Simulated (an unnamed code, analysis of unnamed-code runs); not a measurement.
Records of electronic-structure calculations.

## Spin states of V_Al in Al2O3 (R-3c)

The cell holds 79 atoms: 31 Al and 48 O. Its edges and angles: a = 10.361 Å, b = 10.361 Å, c = 10.361 Å, α = 55.3°, β = 55.3°, γ = 55.3°. It derives from Al2O3 (space group R-3c). Nearest the centre at fractional (0.426, 0.426, 0.426): O25 at 2.04 Å, O19 at 2.05 Å, O48 at 2.05 Å, O24 at 2.13 Å, O46 at 2.13 Å, O17 at 2.13 Å, Al1 at 2.52 Å, Al62 at 2.73 Å.

| Property | Result |
| --- | --- |
| method | plane-wave PAW DFT, PBE; single point of a defect supercell from a chosen pattern of moments, total moment held; PAW set soft_1 (and 1 further level or step) |
| program | unnamed code and analysis of the unnamed code runs 0.2.0 |
| settings of one run | cutoff 420 eV, 1×1×1 k-mesh, smearing width 0.01 eV, host energy dense -556.966 eV/atom, host miss at planned k 0.00564008 eV/atom, planned k 1x1x1 Gamma-centred, pattern (0, 0, 0, 1), neighbours (24, 18, 47, 23), PAW set soft 1, cell from the host's, relaxed in a run of its own |
| cost | 6 runs, 1.9 min in all on 4 threads of Arm Neoverse V2, shared host (the runs of this entry) |
| notes | The run is spin-polarised, with a total moment of 1.00 μB a cell (absolute 2.82). One k-point samples the zone, so gaps and level spacings can miss the band edges. What this leaves open: sampling at the zone centre alone can move energies of charged and open-shell states by tenths of an eV or more in cells of this size; PBE makes the gap too small and tends to spread out bound carriers; force components of up to 0.15 eV/Å remain in a run at the final settings. |
| lowest total moment (PBE) | 3 μB |
| next total moment (PBE) | 1 μB, 0.111 eV higher |

Under PBE the 6 starts end in 3 distinct energies; a total of 3 μB lies lowest, 0.111 eV under 1 μB. In the lowest state the spheres of these neighbours hold 1.30 of the 3 μB, so most of the spin lies outside them or farther off.

[Hosts, paths, dates, database ids (printed as entryN), source tags and the programs' standing remarks are cut or masked in the printed files.]
